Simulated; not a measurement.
# Bands by layer and vacuum level of the (110) face of fcc Rh (12-atom slab), part 3 of 3

Wanted: the bands by layer, the work function or ionisation potential, and valence spectra of the (110) face of fcc Rh (12-atom slab).

DFT, PBEsol, plane-wave PAW, default files, scalar-relativistic.

So far, work function, upper face (eV): step 2 (relaxing the atoms) 4.65.

## Step 3: Bands by layer (continued)

Shapes are the site's partial DOS without matrix elements, which overweights lines from ligand s bands. The intensity, Rh L-beta2 by emission energy less the core level's binding energy, zero at the Fermi level; read off at these points:

emission energy less the core level's binding energy (eV), intensity, Rh L-beta2 (% of the unpolarised maximum) and a bar:
```
    -9.82        7.0 
    -9.53        7.8 
    -9.22        8.7 #
    -8.93        9.9 #
    -8.62       11.2 #
    -8.32       12.9 ##
    -8.03       15.0 ###
    -7.72       17.7 ###
    -7.42       21.1 #####
    -7.12       25.5 ######
    -6.83       31.0 ########
    -6.53       37.9 ##########
    -6.22       45.8 #############
    -5.92       54.4 ###############
    -5.62       62.7 ##################
    -5.33       70.1 ####################
    -5.03       76.3 ######################
    -4.72       81.3 ########################
    -4.42       85.5 #########################
    -4.03       90.5 ###########################
    -3.73       93.9 ############################
    -3.42       96.8 #############################
    -3.12       99.0 ##############################
    -2.83      100.0 ##############################
    -2.73      100.0 ##############################
    -2.52       99.5 ##############################
    -2.23       97.9 #############################
    -1.93       95.6 #############################
    -1.62       92.7 ############################
    -1.32       88.9 ##########################
    -1.02       84.0 #########################
    -0.72       77.5 #######################
    -0.42       69.3 ####################
    -0.12       59.7 #################
    -0.03       56.3 ################
     0.17       49.5 ##############
     0.47       40.1 ###########
     0.78       32.2 ########
     1.07       26.0 ######
     1.38       21.3 #####
```

Sums over each group's atoms; left-over states aren't shared out by site. Site centres, by row:

```
       group  element  shell  occupied states  centre of occupied part (eV)  centre up to the window's top (eV)
     layer 1       Rh     5s           0.7111                        -3.227                              -3.027
     layer 1       Rh     4d            8.171                         -2.37                              -2.221
     layer 2       Rh     5s             0.76                        -4.345                              -4.251
     layer 2       Rh     4d            8.107                        -3.019                              -2.857
     layer 3       Rh     5s           0.7465                        -4.711                               -4.62
     layer 3       Rh     4d            8.103                        -3.124                              -2.986
      middle       Rh     5s            1.497                        -4.637                              -4.561
      middle       Rh     4d            16.21                        -3.107                              -2.963
other layers       Rh     5s            5.208                        -4.426                              -4.316
other layers       Rh     4d             56.8                        -3.003                              -2.853
```

Recipe: projected DOS times atomic cross section and asymmetry factor (unpolarised light, 54.7° from the beam), occupied states only, Fermi edge at 300 K, a Lorentzian width of 0.05 eV growing by 0.05 eV per eV of binding energy, and a resolution of 0.3 eV. Each atom is damped by exp[−depth/(λ cos θ)], θ = 0° from the normal, λ from the universal curve. Curves are cut 10 eV under the photon energy, above any shell that the free atom's threshold puts out of reach, or at the lower edge of the window: 9.8 eV at 21.2 eV, 9.8 eV at 60 eV, 9.8 eV at 150 eV, 9.8 eV at 1486.7 eV and 9.8 eV at 9251.7 eV. A star in tables and legends marks shells that hold the states left over by the projection (1.2 % of the filled ones), a stand-in for orbitals that the files don't project on. Matrix elements of the solid and inelastic losses aren't modelled, nor non-dipole terms, which matter above 3 keV.

Share of each shell in the spectrum's area (%), by photon energy:

```csv
shell,21.2 eV,60 eV,150 eV,1486.7 eV,9251.7 eV
Rh 5s,0.0,0.2,1.8,1.5,16.5
Rh 4d,99.9,99.7,98.1,98.4,83.1
```

Cross sections used, in Mb an electron:

```
shell  21.2 eV  60 eV  150 eV  1486.7 eV  9251.7 eV
Rh 5s    0.015  0.022  0.0092     2.5e-4     6.9e-6
Rh 4d      3.0   0.83   0.045     0.0015     3.2e-6
```

Regions along c: top from 19.2 to 25.1 Å, middle from 12.0 to 15.8 Å.

States with weight above 0.08 nearest the zero at X of the zone, within the window kept, -8.0 to 0.5 eV (levels that the program groups as degenerate share a row):

| E (eV) | weight, total | weight, top | weight, middle |
| --- | --- | --- | --- |
| -1.32 | 2.00 | 0.52 | 0.17 |
| -1.21 | 2.00 | 0.36 | 0.40 |
| -0.84 | 2.00 | 0.34 | 0.45 |
| -0.43 | 2.00 | 0.40 | 0.47 |
| -0.17 | 2.00 | 0.12 | 0.75 |
| 0.05 | 2.00 | 0.22 | 0.49 |
| 0.12 | 2.00 | 0.48 | 0.55 |
| 0.25 | 2.00 | 0.41 | 0.28 |
| 0.37 | 2.00 | 0.56 | 0.32 |
| 0.39 | 2.00 | 0.37 | 0.32 |

States with weight above 0.08 nearest the zero at Y of the zone, within the window kept, -8.0 to 0.5 eV (levels that the program groups as degenerate share a row):

```csv
E (eV),"weight, total","weight, top","weight, middle"
-1.44,2.00,0.38,0.52
-1.17,2.00,0.40,0.48
-0.95,2.00,0.15,0.71
-0.60,2.00,0.41,0.41
-0.54,2.00,0.32,0.40
-0.12,2.00,0.43,0.38
-0.09,2.00,0.40,0.36
-0.05,2.00,0.46,0.33
0.35,2.00,0.23,0.61
0.35,2.00,0.51,0.50
```

States with weight above 0.08 nearest the zero at S of the zone, within the window kept, -8.0 to 0.5 eV (levels that the program groups as degenerate share a row):

```csv
E (eV),"weight, total","weight, top","weight, middle"
-2.77,2.00,0.43,0.49
-2.23,2.00,0.40,0.51
-2.04,2.00,0.46,0.44
-1.61,2.00,0.42,0.54
-1.22,2.00,0.23,0.64
-1.09,2.00,0.41,0.39
-1.03,2.00,0.50,0.06
0.03,2.00,0.38,0.45
0.41,2.00,0.19,0.48
0.47,2.00,0.22,1.14
```

The largest force component on a free atom is 0.022 eV/Å, so the atoms are at rest for these settings too. At the Fermi level the DOS is 18.78 states/eV a cell, and on the broadened curves Rh 4d holds 95 % of the total there.

## Step 4: Other settings

This step: DFT, PBEsol, plane-wave PAW, default files, scalar-relativistic; changed: scf.occupations.method = "gaussian", scf.occupations.width = 0.2, scf.convergence.dr2_threshold = 1e-09, crystal.symmetry = {"detect": false}.

Other settings are tried.

File input.yaml:

```yaml
crystal:
  lattice:
    - [3.7957, 0.0, 0.0]
    - [0.0, 2.6839652093, 0.0]
    - [0.0, 0.0, 27.7618086514]
  atoms:
    - { symbol: Rh, position: [1.0, 0.0, 0.7600231095] }
    - { symbol: Rh, position: [0.5, 0.5, 0.7170823542] }
    - { symbol: Rh, position: [1.0, 0.0, 0.6679853228] }
    - { symbol: Rh, position: [0.5, 0.5, 0.6196106885] }
    - { symbol: Rh, position: [1.0, 0.0, 0.572508745] }
    - { symbol: Rh, position: [0.5, 0.5, 0.524169582] }
    - { symbol: Rh, position: [1.0, 0.0, 0.475830418] }
    - { symbol: Rh, position: [0.5, 0.5, 0.427491255] }
    - { symbol: Rh, position: [1.0, 0.0, 0.3803893115] }
    - { symbol: Rh, position: [0.5, 0.5, 0.3320146772] }
    - { symbol: Rh, position: [1.0, 0.0, 0.2829176458] }
    - { symbol: Rh, position: [0.5, 0.5, 0.2399768905] }
  symmetry: { detect: false }
kpoints:
  mp_grid: { grid: [10, 14, 1] }
scf:
  occupations: { method: gaussian, width: 0.2 }
  n_extra_bands: 11
  convergence: { dr2_threshold: 1.0e-09 }
hamiltonian:
  xc: pbesol
  pseudopotentials: { kind: paw }
output:
  forces: true
  write_potential: true
  volumetric_format: []
  dos:
    projected: true
    de: 0.05
    e_range: [-30, 12]
    method: { smearing: { sigma: 0.15, scheme: gaussian } }
```

The run is started by

```bash
$ dft run input.yaml --threads 4 --pin off --max-ram 12288MiB --backend cpu --events-out ev --progress --plain --runs-dir out
```

Numbers of over 12 decimals in the logs are rounded to 6 here.

What it wrote:

```text
[...]
Crystal: 12 atoms, lattice volume = 282.824 Å³
Basis set: ecut = 420 eV, 5557 PW (Γ), exchange–correlation on 54×36×384 points (8 copies of the dense FFT grid, shifted against one another)
Bands: 113, of which v1, the nominal top of the filled ones, is band 102 counted from 1 (101 counted from 0)
Symmetry: 1 space group operations
k-points: 72 of 140 (time reversal used)
[...]
SCF iter   1: F=—  HF=-76061.514507 eV  |F-HF|=—  |Δ(HF+E_count)|=         —  Δρ=1.22e-2  dr2=3.56e0  ethr=1.77e-3  ⟨swp⟩=7.3  Hψ=35857  notcnv=0
[...]
SCF iter  11: F=-76061.448050 eV  HF=-76061.448050 eV  |F-HF|=4.37e-11  |Δ(HF+E_count)|=   1.48e-9  Δρ=2.39e-7  dr2=2.28e-10  ethr=1.00e-12  ⟨swp⟩=10.3  Hψ=53289  notcnv=0
[...]
SCF 1 converged in 11 iterations: F = -76061.448050 eV  dr2 = 2.28e-10
[...]
SCF converged after 11 iterations
Free energy (F): -76061.448050 eV
[...]
Internal energy: -76061.079655 eV  (E = F + TS)
E sigma→0 (E₀):  -76061.263852 eV
Entropy (-TS):   -0.368395 eV (-30.700 meV/atom)
Fermi energy:    11.046874 eV
[...]
--- Forces (eV/Å), atoms counted from 1 ---
  atom   1  Rh     0.00000002    -0.00000000     0.00549488
  atom   2  Rh    -0.00000002    -0.00000000     0.02194411
  atom   3  Rh     0.00000004    -0.00000000    -0.01361613
  atom   4  Rh    -0.00000002    -0.00000000    -0.01851321
  atom   5  Rh     0.00000003    -0.00000000    -0.06301704
  atom   6  Rh    -0.00000002    -0.00000000     0.09816128
  atom   7  Rh     0.00000004    -0.00000000    -0.09816085
  atom   8  Rh    -0.00000002    -0.00000000     0.06301710
  atom   9  Rh     0.00000003    -0.00000000     0.01851321
  atom  10  Rh    -0.00000002    -0.00000000     0.01361609
  atom  11  Rh     0.00000002    -0.00000000    -0.02194467
  atom  12  Rh    -0.00000000     0.00000000    -0.00549310
  max |Σ_I F_I| component: 1.68e-6 eV/Å
--- Band table (eV; the first three rows and the last of 72) ---
  k-point 0: bands = [... 98 lower, 10.1121, 10.3212, 10.3579, 10.4723, 10.6988, 10.8264, 10.9004, 11.1705, ... 7 higher]
  k-point 1: bands = [... 98 lower, 10.2122, 10.3020, 10.4158, 10.4848, 10.5599, 10.7405, 11.0657, 11.1808, ... 7 higher]
  k-point 2: bands = [... 98 lower, 10.3016, 10.3073, 10.3601, 10.5890, 10.6233, 10.7327, 11.0226, 11.0370, ... 7 higher]
  k-point 71: bands = [... 98 lower, 11.5163, 11.5163, 11.5960, 11.5960, 11.6383, 11.6383, 11.6974, 11.6974, ... 7 higher]
```

Elapsed: 95 s, on 4 threads of Arm Neoverse V2, shared host; peak memory 1.9 GiB; 6.3 min of CPU time.

Residual by cycle:

cycle, log10 residual and a bar from the least value:
```
        1        0.6 ##############################
        2       -0.8 ##########################
        3       -2.9 ####################
        4       -3.3 ###################
        5       -4.1 ################
        6       -5.4 #############
        7       -6.4 ##########
        8       -7.1 #######
        9       -7.8 #####
       10       -8.8 ##
       11       -9.6
```

The run finished with changed settings (scf.occupations.method = "gaussian", scf.occupations.width = 0.2, scf.convergence.dr2_threshold = 1e-09 and crystal.symmetry = {"detect": false}); it serves as a test.

The two runs compared:

```
                               quantity   this run  sound run  difference
                       free energy (eV)  -76061.45  -76061.34      -0.111
           energy at zero smearing (eV)  -76061.26  -76061.26    -0.00477
                  smearing term TS (eV)    0.36840    0.15649       0.212
                      Fermi energy (eV)     11.047     11.053    -0.00631
                 gap by band count (eV)    -1.1312    -1.1311     -8.1e-5
                    symmetry operations          1          8          -7
DOS at the Fermi level (states/eV/cell)     18.699     18.777     -0.0777
         work function, upper face (eV)     4.6692     4.6575      0.0117
         work function, lower face (eV)     4.6692     4.6575      0.0117
```

## Step 5: Summary of results

| Property | Result |
| --- | --- |
| work function | 4.66 eV |
| Rh 4d centre of the filled part above −10 eV, from the plotted curve, middle | -3.14 eV |
| Rh 4d centre of the filled part above −10 eV, from the plotted curve, layer 1 | -2.42 eV |
| Rh 4d centre of the filled part above −10 eV, from the plotted curve, layer 3 | -3.16 eV |

The Fermi level of the (110) face of fcc Rh (12-atom slab) lies 4.66 eV below the vacuum. Only the strongest levels a point were stored, too few to count surface states. At 21.2 eV the valence spectrum has its highest listed peaks within 9.35 eV at 0.3 eV (Rh 4d), 1.1 eV (Rh 4d), 2.8 eV (Rh 4d), 3.9 eV (Rh 4d) and 5.2 eV (Rh 4d). At 1486.7 eV the valence spectrum has its highest listed peaks within 9.35 eV at 0.3 eV (Rh 4d), 1.1 eV (Rh 4d), 2.8 eV (Rh 4d) and 5.2 eV (Rh 4d). The shell named is the one with most of the intensity, cross sections included, not always the one with most states there. In the main run, from 1486.7 eV towards hard X-rays the Rh 5s share grows by 15 points, as its cross section falls more slowly with photon energy than those of the shells it gains on.

[Logs are printed without paths, hosts, clocks, repeated set-up lines and the standing remarks that a program may print on its own settings, such as how far it seeks lower states.]

[Hosts, paths, dates, database ids (printed as entryN), source tags and the programs' standing remarks are cut or masked in the printed files.]

[Maps of the electrostatic potential energy from the program leave out the sawtooth potential of an applied field or a dipole correction, so their vacuum need not be flat; work functions include it.]
